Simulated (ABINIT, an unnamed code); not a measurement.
# H (I4/mmm): response to strain, field and displacements, part 2 of 3

How stiff is H (I4/mmm), and how do its ions respond?

ABINIT 10.8.3; DFT PBEsol, scalar-relativistic, plane waves, PseudoDojo norm-conserving pseudopotentials.

So far. Step 2 (Relaxing the cell and atoms): The volume changes by +3.8 % from the cell with which this run began. The relaxed cell has a = 3.529, c = 4.499 Å (conventional setting).

### Step 5. Zone-centre response

The derivative of the wavefunctions by k comes first, since the response to a field is built on it; then the field and the displacements that symmetry doesn't supply are solved at q = 0. Strain perturbations add the elastic tensor; with an inversion centre the piezoelectric one vanishes.

It reads the wavefunctions written in step 3.

Contents of dfpt_gamma.abi:

```
ndtset 2

# common to the responses
getwfk_filepath "gso_WFK"
kptopt 2
nqpt 1
qpt 0.0 0.0 0.0
asr 0
chneut 0

# d/dk
rfelfd1 2
rfdir1 1 1 1
iscf1 -3
tolwfr1 1.0d-20

# displacements, field, strain
rfphon2 1
rfatpol2 1 2
rfdir2 1 1 1
rfelfd2 3
getddk2 1
rfstrs2 3
tolvrs2 1.0d-10
prtwf2 0

# basis, mesh and filling
ecut 32.0
ecutsm 0.5
ngkpt 8 8 8
nshiftk 1
shiftk 0.0 0.0 0.0
istwfk *1
occopt 1
nband 1
nstep 100
diemac 9.0
prtebands 0
prtgsr 0
useylm 1

# cell and atoms
acell 6.348877279 6.348877279 6.348877279
rprim 
    -0.5251691409 0.5251691409 0.6696228393
    0.5251691409 -0.5251691409 0.6696228393
    0.5251691409 0.5251691409 -0.6696228393
ntypat 1
znucl 1
natom 2
typat 1 1
xred 
    0.9157347904 0.9157347904 0.0
    0.0842652096 0.0842652096 0.0
pp_dirpath "./pseudo"
pseudos "H.upf"
```

Command:

```sh
$ OMP_NUM_THREADS=1 mpirun -n 2 abinit dfpt_gamma.abi > dfpt_gamma.log
```

Numbers of over 12 decimals in the logs are rounded to 6 here.

dfpt_gamma.abo, the main output file:

```text
[banners, grids, parts of the stress and lines that vanish by symmetry left out]
- input  file    -> dfpt_gamma.abi
- output file    -> dfpt_gamma.abo
- root for input  files -> dfpt_gammai
[...]
DATASET    1 : space group I4/m m m (#139); Bravais tI (body-center tetrag.)
[...]
nfft =       46656          nkpt =         260
[...]
DATASET    2 : space group I4/m m m (#139); Bravais tI (body-center tetrag.)
[...]
nfft =       46656          nkpt =         260
[...]
== DATASET  1 ==================================================================
[...]
cutoff_energies: {ecut:  32.0, pawecutdg:  -1.0, }
[...]
-  1.00000   1.00000  180301                  znucl, zion, pspdat
[...]
Perturbation : derivative vs k along direction   1
[...]
-ETOT  1  -2.888940     -2.889E+00 4.128E+03 0.000E+00
 ETOT  2  -2.889674     -7.337E-04 6.295E-01 0.000E+00
 ETOT  3  -2.889674     -3.031E-07 4.109E-05 0.000E+00
 ETOT  4  -2.889674     -1.593E-10 5.301E-09 0.000E+00
 ETOT  5  -2.889674     -9.903E-14 3.714E-13 0.000E+00
[...]
At SCF step    7   max residual=  9.83E-21 < tolwfr=  1.00E-20 =>converged.
[...]
Perturbation : derivative vs k along direction   2
[...]
-ETOT  1  -2.888940     -2.889E+00 4.128E+03 0.000E+00
[...]
At SCF step    7   max residual=  9.83E-21 < tolwfr=  1.00E-20 =>converged.
[...]
Perturbation : derivative vs k along direction   3
[...]
-ETOT  1  -3.580501     -3.581E+00 2.076E+03 0.000E+00
[...]
At SCF step    8   max residual=  9.64E-21 < tolwfr=  1.00E-20 =>converged.
[...]
1        1       1.1601821316   -0.0000000000
     1        2      -0.3403954424    0.0000000000
     1        3      -0.5226391344   -0.0000000000
     2        1      -0.3403954424    0.0000000000
     2        2       1.1601821316   -0.0000000000
     2        3      -0.5226391344    0.0000000000
     3        1      -0.5226391344   -0.0000000000
     3        2      -0.5226391344    0.0000000000
     3        3       1.8862023897   -0.0000000000
[...]
== DATASET  2 ==================================================================
[...]
cutoff_energies: {ecut:  32.0, pawecutdg:  -1.0, }
[...]
Perturbation : displacement of atom   1   along direction   1
[...]
-ETOT  1   6.414417     -4.287E+01 2.016E-01 4.858E+03
[...]
At SCF step   10       vres2   =  6.75E-11 < tolvrs=  1.00E-10 =>converged.
[...]
Perturbation : homogeneous electric field along direction   1
[...]
-ETOT  1  -9.440448     -9.440E+00 2.932E-01 2.610E+04
[...]
At SCF step   10       vres2   =  2.10E-11 < tolvrs=  1.00E-10 =>converged.
[...]
-ETOT  1  4.87798802174219E-02 -2.299E+00 2.670E+04 9.348E+02
[...]
At SCF step    9       vres2   =  6.88E-11 < tolvrs=  1.00E-10 =>converged.
[...]
-ETOT  1  4.87798675850211E-02 -2.299E+00 2.670E+04 9.348E+02
[...]
At SCF step    9       vres2   =  6.88E-11 < tolvrs=  1.00E-10 =>converged.
[...]
-ETOT  1  0.711661     -1.260E+00 1.006E+04 4.238E+02
[...]
At SCF step    9       vres2   =  1.79E-11 < tolvrs=  1.00E-10 =>converged.
[...]
-ETOT  1  7.56578701324465E-03 -8.594E-01 1.200E+04 3.446E+02
[...]
At SCF step    8       vres2   =  2.33E-12 < tolvrs=  1.00E-10 =>converged.
[...]
-ETOT  1  7.56578540741086E-03 -8.594E-01 1.200E+04 3.446E+02
[...]
At SCF step    8       vres2   =  2.33E-12 < tolvrs=  1.00E-10 =>converged.
[...]
-ETOT  1  7.08816189825825E-03 -1.276E+00 8.580E+03 4.788E+02
[...]
ETOT  7  4.31752127882348E-03 -2.336E-13 1.879E-15 1.600E-10
 ETOT  8  4.31752127881260E-03 -1.088E-14 1.397E-17 3.042E-13
 At SCF step    8       vres2   =  3.04E-13 < tolvrs=  1.00E-10 =>converged.
[...]
Dielectric tensor, in cartesian coordinates,
[...]
1    4   1    4         1.4029139878        -0.0000000000
   1    4   2    4        -0.0000000000        -0.0000000000
   1    4   3    4         0.0000000000        -0.0000000000
   2    4   1    4        -0.0000000000        -0.0000000000
   2    4   2    4         1.4029139878        -0.0000000000
   2    4   3    4        -0.0000000000        -0.0000000000
   3    4   1    4        -0.0000000000        -0.0000000000
   3    4   2    4        -0.0000000000        -0.0000000000
   3    4   3    4         1.5683863869        -0.0000000000
  Effective charges, in cartesian coordinates,
[...]
1    1   1    4         0.0000018141         0.0000000000
   2    1   1    4         0.0000000000         0.0000000000
   3    1   1    4        -0.0000000000         0.0000000000
   1    2   1    4         0.0000018141         0.0000000000
   2    2   1    4         0.0000000000         0.0000000000
[...]
Effective charges, in cartesian coordinates,
[...]
Rigid-atom elastic tensor , in cartesian coordinates,
[...]
Rigid-atom proper piezoelectric tensor, in cartesian coordinates,
[...]
2    4   2    6         0.0000000000         0.0000000000
   2    4   3    6         0.0000000000         0.0000000000
   3    4   1    5         0.0000000000         0.0000000000
   3    4   2    5         0.0000000000         0.0000000000
   3    4   3    5         0.0000000000         0.0000000000
   3    4   1    6         0.0000000000         0.0000000000
   3    4   2    6         0.0000000000         0.0000000000
   3    4   3    6         0.0000000000         0.0000000000
  Phonon wavevector (reduced coordinates) :  0.00000  0.00000  0.00000
 Phonon energies in Hartree :
[...]
Phonon frequencies in cm-1    :
- -1.035217E-01  3.920853E-01  3.920856E-01  1.546350E+02  1.546350E+02
-  4.218427E+03
  Phonon at Gamma, with non-analyticity in the
[...]
Phonon energies in Hartree :
[...]
Phonon frequencies in cm-1    :
- -1.035217E-01  3.920853E-01  3.920961E-01  1.546350E+02  1.546350E+02
-  4.218427E+03
  Phonon at Gamma, with non-analyticity in the
[...]
Phonon energies in Hartree :
[...]
Phonon frequencies in cm-1    :
- -1.035217E-01  3.920856E-01  3.920957E-01  1.546350E+02  1.546350E+02
-  4.218427E+03
  Phonon at Gamma, with non-analyticity in the
[...]
Phonon energies in Hartree :
[...]
Phonon frequencies in cm-1    :
- -1.035162E-01  3.920853E-01  3.920856E-01  1.546350E+02  1.546350E+02
-  4.218427E+03
[...]
fcart2     0.0000000000E+00  0.0000000000E+00  0.0000000000E+00
           strten2     0.0000000000E+00  0.0000000000E+00  0.0000000000E+00
================================================================================
```

Numbers from this step:

```
miss of the charge sum rule                                       : 3.63e-6 e
largest acoustic frequency at the zone centre before the sum rule : 0.39 cm⁻¹
highest optical zone-centre mode (no LO-TO term)                  : 4218 cm⁻¹
lowest optical zone-centre mode                                   : 154.6 cm⁻¹
mean high-frequency dielectric constant                           : 1.458
```

The Born charge (rows field, columns displacement), before the sum rule vanishes on all sites.

High-frequency dielectric tensor:

```
1.40 0.00 0.00
0.00 1.40 0.00
0.00 0.00 1.57
```

The acoustic modes at Γ come out as far as 0.4 cm⁻¹ from zero, where they should vanish, a small numerical error; the Born charges miss their sum rule by 3.6e-6 e, which is good.

### Step 6. Zone-centre analysis

anaddb reads the merged derivatives and imposes the acoustic sum rule. Relaxed-ion constants follow from the clamped ones, the internal strain and the force constants.

Contents of anaddb.abi:

```
ddb_filepath "gamma_DDB"
output_file "anaddb.abo"
outdata_prefix "anaddb"
asr 1
chneut 1
enunit 2
eivec 1
nph1l 1
qph1l 0.0 0.0 0.0 1.0
dieflag 3
nph2l 3
qph2l 
    1.0 0.0 0.0 0.0
    0.0 0.0 1.0 0.0
    1.0 1.0 1.0 0.0
elaflag 3
instrflag 1
```

Contents of mrgddb.in:

```
gamma_DDB
merged
2
dfpt_gammao_DS2_DDB
gso_DDB
```

Command:

```sh
$ mrgddb < mrgddb.in > mrgddb.log
$ OMP_NUM_THREADS=1 anaddb anaddb.abi > anaddb.log
```

anaddb.abo, the main output file:

```text
[banners, grids, parts of the stress and lines that vanish by symmetry left out]
-outvars_anaddb: echo values of input variables ----------------------

 Flags :
[...]
Dielectric Tensor and Effective Charges
[...]
Effective charge tensors after
[...]
Phonon wavevector (reduced coordinates) :  0.00000  0.00000  0.00000
 Phonon energies in Hartree :
[...]
Phonon energies in meV     :
-  0.000000E+00  0.000000E+00  0.000000E+00  1.917224E+01  1.917224E+01
-  5.230183E+02
 Phonon frequencies in cm-1    :
-  0.000000E+00  0.000000E+00  0.000000E+00  1.546345E+02  1.546345E+02
-  4.218427E+03
 Phonon frequencies in Thz     :
-  0.000000E+00  0.000000E+00  0.000000E+00  4.635826E+00  4.635826E+00
-  1.264653E+02
 Phonon energies in Kelvin  :
-  0.000000E+00  0.000000E+00  0.000000E+00  2.224846E+02  2.224846E+02
-  6.069375E+03
[...]
-  1  0.00000000E+00 -1.41813452E-04  1.64957309E-02
-     0.00000000E+00  0.00000000E+00  0.00000000E+00
-  2  0.00000000E+00 -1.41813452E-04  1.64957309E-02
-     0.00000000E+00  0.00000000E+00  0.00000000E+00
[...]
-  1  0.00000000E+00 -1.64957309E-02 -1.41813452E-04
-     0.00000000E+00  0.00000000E+00  0.00000000E+00
-  2  0.00000000E+00 -1.64957309E-02 -1.41813452E-04
-     0.00000000E+00  0.00000000E+00  0.00000000E+00
[...]
-  1  1.64963405E-02  0.00000000E+00  0.00000000E+00
-     0.00000000E+00  0.00000000E+00  0.00000000E+00
-  2  1.64963405E-02  0.00000000E+00  0.00000000E+00
-     0.00000000E+00  0.00000000E+00  0.00000000E+00
[...]
-  1  1.48984981E-04  1.64956677E-02  0.00000000E+00
-     0.00000000E+00  0.00000000E+00  0.00000000E+00
-  2 -1.48984981E-04 -1.64956677E-02  0.00000000E+00
-     0.00000000E+00  0.00000000E+00  0.00000000E+00
[...]
-  1  1.64956677E-02 -1.48984981E-04  0.00000000E+00
-     0.00000000E+00  0.00000000E+00  0.00000000E+00
-  2 -1.64956677E-02  1.48984981E-04  0.00000000E+00
-     0.00000000E+00  0.00000000E+00  0.00000000E+00
[...]
-     1          0.000000     0.000000     0.000000     0.000000
-     2          0.000000     0.000000     0.000000     0.000000
-     3          0.000000     0.000000     0.000000     0.000000
-     4          0.000000     0.000000     0.000000     0.000000
-     5          0.000000     0.000000     0.000000     0.000000
[...]
-   1     Real    0.0000E+00  0.0000E+00  0.0000E+00  0.0000E+00  0.0000E+00  0.0000E+00  0.0000E+00
[...]
-   2     Real    0.0000E+00  0.0000E+00  0.0000E+00  0.0000E+00  0.0000E+00  0.0000E+00  0.0000E+00
[...]
-   3     Real    0.0000E+00  0.0000E+00  0.0000E+00  0.0000E+00  0.0000E+00  0.0000E+00  0.0000E+00
[...]
-   4     Real    0.0000E+00  0.0000E+00  0.0000E+00  0.0000E+00  0.0000E+00  0.0000E+00  0.0000E+00
[...]
-   5     Real    0.0000E+00  0.0000E+00  0.0000E+00  0.0000E+00  0.0000E+00  0.0000E+00  0.0000E+00
[...]
Phonon at Gamma, with non-analyticity in the
[...]
Phonon energies in Hartree :
[...]
Phonon energies in meV     :
-  0.000000E+00  0.000000E+00  0.000000E+00  1.917224E+01  1.917224E+01
-  5.230183E+02
 Phonon frequencies in cm-1    :
-  0.000000E+00  0.000000E+00  0.000000E+00  1.546345E+02  1.546345E+02
-  4.218427E+03
 Phonon frequencies in Thz     :
-  0.000000E+00  0.000000E+00  0.000000E+00  4.635826E+00  4.635826E+00
-  1.264653E+02
 Phonon energies in Kelvin  :
-  0.000000E+00  0.000000E+00  0.000000E+00  2.224846E+02  2.224846E+02
-  6.069375E+03
[...]
-  1  0.00000000E+00 -1.41813452E-04  1.64957309E-02
-     0.00000000E+00  0.00000000E+00  0.00000000E+00
-  2  0.00000000E+00 -1.41813452E-04  1.64957309E-02
-     0.00000000E+00  0.00000000E+00  0.00000000E+00
[...]
-  1  0.00000000E+00 -1.64957309E-02 -1.41813452E-04
-     0.00000000E+00  0.00000000E+00  0.00000000E+00
-  2  0.00000000E+00 -1.64957309E-02 -1.41813452E-04
-     0.00000000E+00  0.00000000E+00  0.00000000E+00
[...]
Phonon at Gamma, with non-analyticity in the
[...]
Phonon energies in Hartree :
[...]
Phonon energies in meV     :
-  0.000000E+00  0.000000E+00  0.000000E+00  1.917224E+01  1.917224E+01
-  5.230183E+02
 Phonon frequencies in cm-1    :
-  0.000000E+00  0.000000E+00  0.000000E+00  1.546345E+02  1.546345E+02
-  4.218427E+03
 Phonon frequencies in Thz     :
-  0.000000E+00  0.000000E+00  0.000000E+00  4.635826E+00  4.635826E+00
-  1.264653E+02
 Phonon energies in Kelvin  :
-  0.000000E+00  0.000000E+00  0.000000E+00  2.224846E+02  2.224846E+02
-  6.069375E+03
[...]
Phonon at Gamma, with non-analyticity in the
[...]
Phonon energies in Hartree :
[...]
Phonon energies in meV     :
-  0.000000E+00  0.000000E+00  0.000000E+00  1.917224E+01  1.917224E+01
-  5.230183E+02
 Phonon frequencies in cm-1    :
-  0.000000E+00  0.000000E+00  0.000000E+00  1.546345E+02  1.546345E+02
-  4.218427E+03
 Phonon frequencies in Thz     :
-  0.000000E+00  0.000000E+00  0.000000E+00  4.635826E+00  4.635826E+00
-  1.264653E+02
 Phonon energies in Kelvin  :
-  0.000000E+00  0.000000E+00  0.000000E+00  2.224846E+02  2.224846E+02
-  6.069375E+03
[...]
-  1  0.00000000E+00 -1.64957309E-02 -1.41813452E-04
-     0.00000000E+00  0.00000000E+00  0.00000000E+00
-  2  0.00000000E+00 -1.64957309E-02 -1.41813452E-04
-     0.00000000E+00  0.00000000E+00  0.00000000E+00
[...]
-  1  1.64963405E-02  0.00000000E+00  0.00000000E+00
-     0.00000000E+00  0.00000000E+00  0.00000000E+00
-  2  1.64963405E-02  0.00000000E+00  0.00000000E+00
-     0.00000000E+00  0.00000000E+00  0.00000000E+00
[...]
-  1  1.48984981E-04  1.64956677E-02  0.00000000E+00
-     0.00000000E+00  0.00000000E+00  0.00000000E+00
-  2 -1.48984981E-04 -1.64956677E-02  0.00000000E+00
-     0.00000000E+00  0.00000000E+00  0.00000000E+00
[...]
-  1  1.64956677E-02 -1.48984981E-04  0.00000000E+00
-     0.00000000E+00  0.00000000E+00  0.00000000E+00
-  2 -1.64956677E-02  1.48984981E-04  0.00000000E+00
-     0.00000000E+00  0.00000000E+00  0.00000000E+00
[...]
Direction                     Dielectric constant
[...]
Elastic Tensor (clamped ion) (unit:10^2GP):
[...]
Elastic Tensor (relaxed ion) (unit:10^2GP):
[...]
0.0000002  -0.0000001   0.0000004  -0.0001261 121.8869238   0.0001982
   0.0000074  -0.0000680  -0.0000590   0.0000002   0.0001982 148.8289144
-
```

This step gave:

| Property | Result |
| --- | --- |
| miss of the charge sum rule | 4.00e-6 e |

Zone-centre frequencies as printed; negative means imaginary. Modes:

```tsv
mode	frequency (cm⁻¹)
1	0
2	0
3	0
4	154.6
5	154.6
6	4218
```

The elastic tensors in this log are not taken as results: a check by finite strains did not confirm the stiffness within 3 %.

The rule moves no optical mode by more than 0.1 cm⁻¹.

### Step 7. Sum rules set otherwise (asr 0)

Without the rule the raw error of the acoustic modes shows.

Changes to anaddb.abi since step 6:

```diff
@@ -3,4 +3,4 @@
 outdata_prefix "anaddb"
-asr 1
-chneut 1
+asr 0
+chneut 0
 enunit 2
```

mrgddb.in is that of step 6.

anaddb.abo, the main output file:

```text
[banners, grids, parts of the stress and lines that vanish by symmetry left out]
-outvars_anaddb: echo values of input variables ----------------------

 Flags :
[...]
Dielectric Tensor and Effective Charges
[...]
Effective charge tensors after
[...]
Phonon wavevector (reduced coordinates) :  0.00000  0.00000  0.00000
 Phonon energies in Hartree :
[...]
Phonon energies in meV     :
- -1.283505E-02  4.861238E-02  4.861242E-02  1.917230E+01  1.917230E+01
-  5.230183E+02
 Phonon frequencies in cm-1    :
- -1.035217E-01  3.920853E-01  3.920856E-01  1.546350E+02  1.546350E+02
-  4.218427E+03
 Phonon frequencies in Thz     :
- -3.103502E-03  1.175442E-02  1.175443E-02  4.635841E+00  4.635841E+00
-  1.264653E+02
 Phonon energies in Kelvin  :
- -1.489446E-01  5.641232E-01  5.641237E-01  2.224853E+02  2.224853E+02
-  6.069375E+03
[...]
-  1  1.14087095E-04 -1.64959459E-02  0.00000000E+00
-     0.00000000E+00  0.00000000E+00  0.00000000E+00
-  2  1.14087095E-04 -1.64959459E-02  0.00000000E+00
-     0.00000000E+00  0.00000000E+00  0.00000000E+00
[...]
-  1  1.64959459E-02  1.14087095E-04  0.00000000E+00
-     0.00000000E+00  0.00000000E+00  0.00000000E+00
-  2  1.64959459E-02  1.14087095E-04  0.00000000E+00
-     0.00000000E+00  0.00000000E+00  0.00000000E+00
[...]
-  1  4.65451961E-05  1.64962748E-02  0.00000000E+00
-     0.00000000E+00  0.00000000E+00  0.00000000E+00
-  2 -4.65451961E-05 -1.64962748E-02  0.00000000E+00
-     0.00000000E+00  0.00000000E+00  0.00000000E+00
[...]
-  1  1.64962748E-02 -4.65451961E-05  0.00000000E+00
-     0.00000000E+00  0.00000000E+00  0.00000000E+00
-  2 -1.64962748E-02  4.65451961E-05  0.00000000E+00
-     0.00000000E+00  0.00000000E+00  0.00000000E+00
[...]
-     2          0.000000    -0.000003    -0.000000     0.000003
-     3          0.000003     0.000000     0.000000     0.000003
-     4          0.000000    -0.000000     0.000000     0.000000
-     5          0.000000     0.000000    -0.000000     0.000000
[...]
-   2     Real    0.0000E+00  0.0000E+00  0.0000E+00  0.0000E+00  0.0000E+00  0.0000E+00  0.0000E+00
[...]
-   3     Real    0.0000E+00  0.0000E+00  0.0000E+00  0.0000E+00  0.0000E+00  0.0000E+00  0.0000E+00
[...]
-   4     Real    0.0000E+00  0.0000E+00  0.0000E+00  0.0000E+00  0.0000E+00  0.0000E+00  0.0000E+00
[...]
-   5     Real    0.0000E+00  0.0000E+00  0.0000E+00  0.0000E+00  0.0000E+00  0.0000E+00  0.0000E+00
[...]
Phonon at Gamma, with non-analyticity in the
[...]
Phonon energies in Hartree :
[...]
Phonon energies in meV     :
- -1.283505E-02  4.861238E-02  4.861371E-02  1.917230E+01  1.917230E+01
-  5.230183E+02
 Phonon frequencies in cm-1    :
- -1.035217E-01  3.920853E-01  3.920960E-01  1.546350E+02  1.546350E+02
-  4.218427E+03
 Phonon frequencies in Thz     :
- -3.103502E-03  1.175442E-02  1.175474E-02  4.635841E+00  4.635841E+00
-  1.264653E+02
 Phonon energies in Kelvin  :
- -1.489446E-01  5.641232E-01  5.641387E-01  2.224853E+02  2.224853E+02
-  6.069375E+03
[...]
-  1  3.54312940E-06 -1.64963401E-02  0.00000000E+00
-     0.00000000E+00  0.00000000E+00  0.00000000E+00
-  2  3.54312940E-06 -1.64963401E-02  0.00000000E+00
-     0.00000000E+00  0.00000000E+00  0.00000000E+00
[...]
-  1  1.64963401E-02  3.54312940E-06  0.00000000E+00
-     0.00000000E+00  0.00000000E+00  0.00000000E+00
-  2  1.64963401E-02  3.54312940E-06  0.00000000E+00
-     0.00000000E+00  0.00000000E+00  0.00000000E+00
[...]
-  1  4.65682492E-05  1.64962747E-02  0.00000000E+00
-     0.00000000E+00  0.00000000E+00  0.00000000E+00
-  2 -4.65682492E-05 -1.64962747E-02  0.00000000E+00
-     0.00000000E+00  0.00000000E+00  0.00000000E+00
[...]
Phonon at Gamma, with non-analyticity in the
[...]
Phonon energies in Hartree :
[...]
Phonon energies in meV     :
- -1.283437E-02  4.861238E-02  4.861242E-02  1.917230E+01  1.917230E+01
-  5.230183E+02
 Phonon frequencies in cm-1    :
- -1.035162E-01  3.920853E-01  3.920856E-01  1.546350E+02  1.546350E+02
-  4.218427E+03
 Phonon frequencies in Thz     :
- -3.103338E-03  1.175442E-02  1.175443E-02  4.635841E+00  4.635841E+00
-  1.264653E+02
 Phonon energies in Kelvin  :
- -1.489367E-01  5.641232E-01  5.641237E-01  2.224853E+02  2.224853E+02
-  6.069375E+03
[...]
Phonon at Gamma, with non-analyticity in the
[...]
Phonon energies in Hartree :
[...]
Phonon energies in meV     :
- -1.283481E-02  4.861240E-02  4.861323E-02  1.917230E+01  1.917230E+01
-  5.230183E+02
 Phonon frequencies in cm-1    :
- -1.035197E-01  3.920854E-01  3.920921E-01  1.546350E+02  1.546350E+02
-  4.218427E+03
 Phonon frequencies in Thz     :
- -3.103443E-03  1.175442E-02  1.175463E-02  4.635841E+00  4.635841E+00
-  1.264653E+02
 Phonon energies in Kelvin  :
- -1.489418E-01  5.641234E-01  5.641331E-01  2.224853E+02  2.224853E+02
-  6.069375E+03
[...]
-  1  1.13690724E-02 -1.19529678E-02  0.00000000E+00
-     0.00000000E+00  0.00000000E+00  0.00000000E+00
-  2  1.13690724E-02 -1.19529678E-02  0.00000000E+00
-     0.00000000E+00  0.00000000E+00  0.00000000E+00
[...]
-  1  1.19529678E-02  1.13690724E-02  0.00000000E+00
-     0.00000000E+00  0.00000000E+00  0.00000000E+00
-  2  1.19529678E-02  1.13690724E-02  0.00000000E+00
-     0.00000000E+00  0.00000000E+00  0.00000000E+00
[...]
-  1  4.63993990E-05  1.64962752E-02  0.00000000E+00
-     0.00000000E+00  0.00000000E+00  0.00000000E+00
-  2 -4.63993990E-05 -1.64962752E-02  0.00000000E+00
-     0.00000000E+00  0.00000000E+00  0.00000000E+00
[...]
-  1  1.64962752E-02 -4.63993990E-05  0.00000000E+00
-     0.00000000E+00  0.00000000E+00  0.00000000E+00
-  2 -1.64962752E-02  4.63993990E-05  0.00000000E+00
-     0.00000000E+00  0.00000000E+00  0.00000000E+00
[...]
Direction                     Dielectric constant
[...]
Elastic Tensor (clamped ion) (unit:10^2GP):
[...]
Elastic Tensor (relaxed ion) (unit:10^2GP):
[...]
0.0000002  -0.0000001   0.0000004  -0.0001261 121.8868113   0.0001982
   0.0000074  -0.0000680  -0.0000590   0.0000002   0.0001982 148.8289144
-
```

Zone-centre frequencies as printed; negative means imaginary. Modes:

```tsv
mode	frequency (cm⁻¹)
1	-0.1
2	0.39
3	0.39
4	154.6
5	154.6
6	4218
```

The elastic tensors in this log are not taken as results: a check by finite strains did not confirm the stiffness within 3 %.

[end of part 2 of 3]

[Host names and launcher messages were left out of these logs when they were recorded.]

[Logs are printed without paths, hosts, clocks, repeated set-up lines and the standing remarks that a program may print on its own settings, such as how far it seeks lower states.]

[Hosts, paths, dates, database ids (printed as entryN), source tags and the programs' standing remarks are cut or masked in the printed files.]
